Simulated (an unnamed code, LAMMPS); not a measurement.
**What do other settings change for amorphous polythiophene (as short chains C26S6H18) at 400 K (200 atoms)?**

Density of this cell: 1.28 g/cm³. The cell holds 200 atoms: 104 C, 24 S and 72 H. Its edges and angles: a = 13.940 Å, b = 13.940 Å, c = 13.940 Å, α = 90.0°, β = 90.0°, γ = 90.0°. 4 polythiophene chains of 6 units with methyl end groups placed at random, at 1.28 g/cm³; overlaps pushed apart, then 20 ps at 800 K with MMFF94 bonds, angles, torsions, charges and radii (Halgren, J. Comput. Chem. 17, 490 (1996)) in harmonic and 12-6 forms. Snapshot after 30 ps at 400 K and fixed volume.

Geometry: as in the input.

Reference run: Kohn-Sham DFT, PBE+D4, PAW (set soft_2), plane waves (unnamed code), cutoff 420 eV, Γ point, fixed occupations.

| Item | Value |
| --- | --- |
| r.m.s. force component | 1.075 eV/Å |
| pressure | 1.368 GPa |
| gap (highest filled to lowest empty level) | 1.267 eV |
| SCF cycles | 11 |
| time | 21 s on 8 threads of Intel Xeon Platinum 8488C (Sapphire Rapids), shared host |

Variants, in no order:
A. functional r2SCAN+D4 (500 eV)
B. functional revPBE+D4
C. dispersion D3(BJ)
D. support functions high
E. cutoff 250 eV

Q: Order the variants from the smallest to the largest r.m.s. change of the forces.

D, C, B, A, E.

```
                         variant  Δ force, r.m.s. (meV/Å)  share of r.m.s. force (%)
       D. support functions high                     4.12                      0.383
            C. dispersion D3(BJ)                     27.3                       2.54
         B. functional revPBE+D4                     64.6                       6.01
A. functional r2SCAN+D4 (500 eV)                      114                       10.6
                E. cutoff 250 eV                      244                       22.7
```

[Logs are printed without paths, hosts, clocks, repeated set-up lines and the standing remarks that a program may print on its own settings, such as how far it seeks lower states.]

[Hosts, paths, dates, database ids (printed as entryN), source tags and the programs' standing remarks are cut or masked in the printed files.]

[The MMFF94 radii named for the starting cell were scaled by 0.96; in molecules described by MMFF94, hydrogen bound to N, O or S took a small fixed 12-6 site in their place.]
